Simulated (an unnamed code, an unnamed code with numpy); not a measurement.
Entries from a set of simulations; values are calculated unless marked as measured.

**Band extrema and thermoelectric coefficients of BaC2**

It takes space group R-3m (No. 166, trigonal). Conventional cell: a = 5.084 Å, b = 5.084 Å, c = 7.361 Å, α = 90.00°, β = 90.00°, γ = 120.00°. Nearest to Ba lie 14 C at 2.99 to 3.47 Å. C has 4 C at 1.26 to 3.17 Å and 7 Ba at 2.99 to 3.47 Å nearest. Farther neighbours are not listed.

```yaml
method: DFT PBEsol, scalar-relativistic, plane waves, PAW; PAW set soft_1
program: the unnamed code and the unnamed code with numpy post-processing
settings_of_one_run: cutoff 420 eV, 9×9×9 k-mesh, fixed occupations, PAW set soft 1
cost: 5 runs, 28 s in all on 4 threads of Arm Neoverse V1, shared host (the runs of this entry)
notes: Semilocal functionals usually give gaps that are too small, and light masses that are too light along with them. Spin–orbit coupling is left out, which can shift and split bands of the heavier elements.
gap: 1.184 eV, indirect
valence_band_maximum: T
conduction_band_minimum: Γ
hole_masses_m: 0.477, 5.57, 5.59
seebeck_coefficient_at_300_k_n_type_1e19_cm_minus3_x_y_z: -288, -288, -275 µV/K
seebeck_coefficient_at_300_k_p_type_1e19_cm_minus3_x_y_z: 416, 416, 409 µV/K
```

BaC2 has an indirect gap of 1.18 eV at this level, from T to Γ. The conduction edge is degenerate, so no single electron mass is given. At 1e20 cm⁻³ and 300 K the power factor over τ is larger for holes, by a factor of 1.7; equal relaxation times are assumed, which favours heavy bands.

[Launcher and loader lines and one remark on files are left out of these logs.]

[Logs are printed without paths, hosts, clocks, repeated set-up lines and the standing remarks that a program may print on its own settings, such as how far it seeks lower states.]

[Hosts, paths, dates, database ids (printed as entryN), source tags and the programs' standing remarks are cut or masked in the printed files.]
